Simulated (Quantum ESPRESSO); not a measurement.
# TePb (Fm-3m): modes at Γ and the response to a field

Aim: the zone-centre modes of TePb (Fm-3m).

Main program and level: Quantum ESPRESSO 7.5; DFT LDA, scalar-relativistic, plane waves, GBRV ultrasoft pseudopotentials.

**What experiment says.**

“Correlated local dipoles in PbTe” (2017, arxiv:1709.02863) reports for PbTe, rocksalt, by single-crystal x-ray diffraction (melt-grown single-crystal fragment, about 42 um across, 125 K): lattice constant a (cubic lattice constant a at 125 K) 6.4397 ± 0.0001 Å.

“Lattice Properties of PbX (X = S, Se, Te): Experimental Studies and ab initio Calculations Including Spin-Orbit Effects” (2008, arxiv:0808.3152) quotes from earlier work for PbTe, rock salt (bulk crystal, 5 K): infrared mode (TO at Gamma) 18 cm⁻¹ [soft, strongly anharmonic mode near a ferroelectric instability].

This is a report of a sequence of runs, with most program output left out.

### Step 1. The starting structure

The structure is cubic, space group Fm-3m (No. 225). Conventional cell: a = 6.462 Å, b = 6.462 Å, c = 6.462 Å, α = 90.00°, β = 90.00°, γ = 90.00°. Te has 6 Pb at 3.23 Å nearest. Nearest to Pb lie 6 Te at 3.23 Å. Farther neighbours and most contacts between anions are not listed.

As a file:

```
Te Pb
1.0
    -3.23100    0.00000    3.23100
     0.00000    3.23100    3.23100
    -3.23100    3.23100    0.00000
Te Pb
1 1
Cartesian
  -3.2310 3.2310 3.2310
  0.0000 0.0000 0.0000
```

### Step 2. A first look

A cheap run with smearing and empty bands tells whether the crystal has a gap, which decides between fixed occupations and smearing later on.

Input file probe.in:

```
 &control
    calculation='scf',
    prefix='x',
    outdir='./tmp',
    pseudo_dir='./pseudo',
    tprnfor=.true.,
    tstress=.true.,
    verbosity='high',
 /
 &system
    ibrav=2,
    celldm(1)=12.21141022,
    nat=2,
    ntyp=2,
    ecutwfc=50.0,
    ecutrho=400.0,
    occupations='smearing',
    smearing='gaussian',
    degauss=0.01,
 /
 &electrons
    conv_thr=1.0d-07,
    mixing_beta=0.7,
    electron_maxstep=100,
 /
ATOMIC_SPECIES
 Te    127.6000  Te.upf
 Pb    207.2000  Pb.upf
ATOMIC_POSITIONS crystal
 Te     0.500000000   0.500000000   0.500000000
 Pb     0.000000000   0.000000000   0.000000000
K_POINTS automatic
 6 6 6 0 0 0
```

Run with:

```
> OMP_NUM_THREADS=1 mpirun -n 4 pw.x -nk 4 -in probe.in > probe.out
```

It took 5.2 s on 4 MPI ranks of Arm Neoverse V1, shared host.

This step gave:

```
volume per atom   : 33.73 Å³
pressure          : -1.847 GPa
gap on the k-mesh : 0.6235 eV
```

A gap of 0.62 eV opens on this mesh, so the crystal is taken as an insulator; the start stands at -1.8 GPa.

### Step 3. Relaxation

The relaxation runs at a cutoff a fifth above that of the response, since stress converges more slowly with the basis than frequencies do. Forces and stress are brought to rest with tight thresholds.

Input file relax.in:

```
 &control
    calculation='vc-relax',
    prefix='x',
    outdir='./tmp',
    pseudo_dir='./pseudo',
    tprnfor=.true.,
    tstress=.true.,
    forc_conv_thr=2.0d-05,
    etot_conv_thr=1.0d-07,
    nstep=40,
 /
 &system
    ibrav=2,
    celldm(1)=12.21141022,
    nat=2,
    ntyp=2,
    ecutwfc=60,
    ecutrho=480.0,
    occupations='fixed',
    nbnd=12,
 /
 &electrons
    conv_thr=1.0d-11,
    mixing_beta=0.7,
    electron_maxstep=100,
 /
 &ions
 /
 &cell
    press_conv_thr=0.2,
 /
ATOMIC_SPECIES
 Te    127.6000  Te.upf
 Pb    207.2000  Pb.upf
ATOMIC_POSITIONS crystal
 Te     0.500000000   0.500000000   0.500000000
 Pb     0.000000000   0.000000000   0.000000000
K_POINTS automatic
 6 6 6 0 0 0
```

Run with:

```
> OMP_NUM_THREADS=1 mpirun -n 4 pw.x -nk 4 -in relax.in > relax.out
```

The job ended after 66 s (4 MPI ranks).

Relaxation path:

```
step  energy less that of the first step (eV)  largest force (eV/Å)  pressure (GPa)  volume (Å³)
   1                                   0.0000                0.0000           -1.84        67.46
   2                                  -0.0064                0.0000           -1.45        66.83
   3                                  -0.0131                0.0000           -0.83        65.89
   4                                  -0.0160                0.0000            0.05        64.68
   5                                  -0.0160                0.0000            0.00        64.75
   6                                  -0.0160                0.0000            0.00        64.75
   7                                  -0.0157                0.0000            0.01        64.75
```

```
conventional cell, symmetrised  before  after  change
                         a (Å)   6.462  6.374  -1.4 %
                         b (Å)   6.462  6.374  -1.4 %
                         c (Å)   6.462  6.374  -1.4 %
              volume (Å³/atom)   33.73  32.37  -4.0 %
```

Final coordinates:

```cif
data_structure
_symmetry_space_group_name_H-M 'P 1'
_symmetry_Int_Tables_number 1
_cell_length_a 4.5073
_cell_length_b 4.5073
_cell_length_c 4.5073
_cell_angle_alpha 60.000
_cell_angle_beta 60.000
_cell_angle_gamma 60.000
_cell_volume 64.75
loop_
_atom_site_label
_atom_site_type_symbol
_atom_site_fract_x
_atom_site_fract_y
_atom_site_fract_z
_atom_site_occupancy
Te1 Te 0.50000 0.50000 0.50000 1
Pb2 Pb 0.00000 0.00000 0.00000 1
```

The last row of the table of steps is pw.x's closing run on a basis chosen anew for the final cell, so its energy can jump.

Numbers from this step:

- volume per atom: 32.37 Å³
- pressure: 0.007000 GPa
- gap on the k-mesh: 0.5306 eV

The volume changes by -4.0 % from the cell with which this run began.

### Step 4. Ground state

Perturbation theory inherits every error of the wavefunctions, so the threshold is set near the limit of the arithmetic. With a gap, occupations are fixed, which also allows the response to an electric field.

Input file scf.in:

```
 &control
    calculation='scf',
    prefix='x',
    outdir='./tmp',
    pseudo_dir='./pseudo',
    tprnfor=.true.,
    tstress=.true.,
 /
 &system
    ibrav=2,
    celldm(1)=12.04560425,
    nat=2,
    ntyp=2,
    ecutwfc=50.0,
    ecutrho=400.0,
    occupations='fixed',
    nbnd=12,
 /
 &electrons
    conv_thr=1.0d-12,
    mixing_beta=0.7,
    electron_maxstep=100,
 /
ATOMIC_SPECIES
 Te    127.6000  Te.upf
 Pb    207.2000  Pb.upf
ATOMIC_POSITIONS crystal
 Te     0.500000000   0.500000000   0.500000000
 Pb     0.000000000   0.000000000   0.000000000
K_POINTS automatic
 8 8 8 0 0 0
```

Run with:

```
> OMP_NUM_THREADS=1 mpirun -n 4 pw.x -nk 4 -in scf.in > scf.out
```

The job ended after 15 s (4 MPI ranks; 59 s of CPU time).

This step gave:

```
pressure          : -0.021 GPa
gap on the k-mesh : 0.5308 eV
```

The cell stands at -0.021 GPa, close enough for phonons.

### Step 5. Zone-centre response

At q = 0 one unit cell holds all displacements; symmetry groups them into irreducible representations that are solved one by one. The response to a field gives ε∞ and the Born charges, which polar modes need.

Input file ph.in:

```
phonons
 &inputph
    prefix='x',
    outdir='./tmp',
    fildyn='g.dyn',
    tr2_ph=1.0d-18,
    epsil=.true.,
 /
0.000000000000 0.000000000000 0.000000000000
```

Run with:

```
> OMP_NUM_THREADS=1 mpirun -n 4 ph.x -nk 4 -in ph.in > ph.out
```

It took 3 min on 4 MPI ranks.

This step gave:

| Item | Value |
| --- | --- |
| miss of the charge sum rule | 0.06475 e |
| largest acoustic frequency at the zone centre before the sum rule | -4.97 cm⁻¹ |
| highest optical zone-centre mode (no LO-TO term) | 42.32 cm⁻¹ |
| lowest optical zone-centre mode | 42.32 cm⁻¹ |
| mean high-frequency dielectric constant | 36.60 |
| largest Born charge in size (third of the trace) | 5.998 e |

Born charge (rows field, columns displacement), before the sum rule (e), principal values of the symmetric part by kind of site:

```
atom  atoms with these values    low  middle   high   mean
 Te1                        1  -6.00   -6.00  -6.00  -6.00
 Pb2                        1   5.93    5.93   5.93   5.93
```

In full for Pb2:

```
5.93 0.00 0.00
0.00 5.93 0.00
0.00 0.00 5.93
```

High-frequency dielectric tensor:

```
36.60  0.00  0.00
 0.00 36.60  0.00
 0.00  0.00 36.60
```

The acoustic modes at Γ come out as far as 5.0 cm⁻¹ from zero, where they should vanish, a small numerical error; the Born charges miss their sum rule by 0.065 e, too much: mesh or cutoff is short for the field response.

### Step 6. Modes with the sum rule

A rigid shift of the crystal must cost nothing, but grids and finite bases break this; the acoustic sum rule is imposed before the matrix is diagonalised again. With Born charges the intensities follow, and the static dielectric tensor.

Input file dynmat.in:

```
 &input
    fildyn='g.dyn',
    asr='simple',
    fileig='dynmat.eig',
    lperm=.true.,
 /
```

Run with:

```
> dynmat.x -in dynmat.in > dynmat.out
```

It took 0.45 s on 1 thread.

Read from the output:

| Property | Result |
| --- | --- |
| highest optical zone-centre mode (no LO-TO term) | 42.61 cm⁻¹ |
| lowest optical zone-centre mode | 42.61 cm⁻¹ |
| mean static dielectric constant | 225.2 |

Unit eigenvectors of the mass-weighted matrix after the sum rule; no LO-TO term. The modes at Γ (shares of kinetic energy by element, %):

```
mode  frequency (cm⁻¹)  symmetry  Te %  Pb %
   1               0.0  acoustic    38    62
   2               0.0  acoustic    38    62
   3               0.0  acoustic    38    62
   4              42.6       T1u    62    38
   5              42.6       T1u    62    38
   6              42.6       T1u    62    38
```

Displacements in mode 5 (42.6 cm⁻¹), the largest set to 1:
```
Te1  0.00  0.00  1.00
Pb2  0.00  0.00 -0.62
```

Degenerate modes summed, no LO-TO term. Infrared lines, with heights relative to the strongest:

```
position (cm⁻¹)  lines merged  label  IR intensity, relative
             43             3    T1u                     100
```

Static dielectric tensor (ions relaxed, fixed cell):

```
225.2   0.0   0.0
  0.0 225.2   0.0
  0.0   0.0 225.2
```

The rule moves no optical mode by more than 0.3 cm⁻¹.

### Step 7. Modes along a direction of q (1 0 0)

A longitudinal polar mode sets up a macroscopic field that stiffens it; the term hangs on the direction from which q goes to zero.

Input file dynmat.in:

```
 &input
    fildyn='g.dyn',
    asr='simple',
    fileig='dynmat.eig',
    q(1)=1.0,
    q(2)=0.0,
    q(3)=0.0,
 /
```

Run with:

```
> dynmat.x -in dynmat.in > dynmat.out
```

Wall time 0.45 s (1 thread).

This step gave:

```
highest mode moved by the LO-TO term : 105.7 cm⁻¹
```

Zone-centre frequencies as printed; negative means imaginary. Modes:

```
mode  frequency (cm⁻¹)
   1                 0
   2                 0
   3                 0
   4             42.61
   5             42.61
   6             105.7
```

The field moves one mode, from 43 to 106 cm⁻¹; the others stay.

### Step 8. Results

```json
{
 "space group after relaxation": "Fm-3m",
 "volume per atom": "32.4 Å³",
 "gap on the k-mesh": "0.531 eV",
 "highest optical zone-centre mode (no LO-TO term)": "42.6 cm⁻¹",
 "highest mode moved by the LO-TO term (probably not converged in the k mesh)": "105.7 cm⁻¹",
 "mean high-frequency dielectric constant (probably not converged in the k mesh)": "36.6",
 "largest Born charge in size (third of the trace) (probably not converged in the k mesh)": "6.00 e",
 "mean static dielectric constant (probably not converged in the k mesh)": "225.2",
 "imaginary optical modes at the zone centre (no q mesh in this session)": "none"
}
```

What this shows: At the LDA level the optical modes of TePb (Fm-3m) at the zone centre (no LO-TO term) lie at 43 cm⁻¹. Along the directions run, the highest mode that the macroscopic field moves lies at 106 cm⁻¹. Lattice motion raises the mean dielectric constant from 36.60 to 225.2. The Born charges miss their sum rule by 0.065 e, a sign that the k mesh or the cutoff is short for the field response. ε∞, the Born charges and what follows from them are probably not converged in the k mesh. The Lyddane-Sachs-Teller relation holds: (ωLO/ωTO)² is 6.15 and ε₀/ε∞ is 6.15. These are harmonic frequencies at zero temperature: anharmonic shifts and linewidths and thermal expansion are left out. Spin-orbit coupling is left out, which can matter for the heavy elements here.

Computed beside measured:

| quantity | measured | LDA GBRV ultrasoft, Quantum ESPRESSO |
| --- | --- | --- |
| lattice constant a (Å) | 6.4397 | 6.374 (-1.0 %) |
| infrared mode, TO at Gamma (cm⁻¹) | 18 | 43 (+136.7 %) |

Measured values from arxiv:1709.02863 (2017) and arxiv:0808.3152 (2008).

Verdict: The lattice constant a is off by -1.0 %: fair agreement. The infrared mode is off by +136.7 %: a clear miss. The grades are ours: good and fair within 0.7 and 1.5 % for the lattice constant a and 3 and 7 % for the infrared mode. Zero-point motion and thermal expansion (measured at up to 125 K) are not in the computed lattice constants and infrared mode. Limits of convergence are named above.

[Host names and launcher messages were left out of these logs when they were recorded.]

[Logs are printed without paths, hosts, clocks, repeated set-up lines and the standing remarks that a program may print on its own settings, such as how far it seeks lower states.]

[Hosts, paths, dates, database ids (printed as entryN), source tags and the programs' standing remarks are cut or masked in the printed files.]
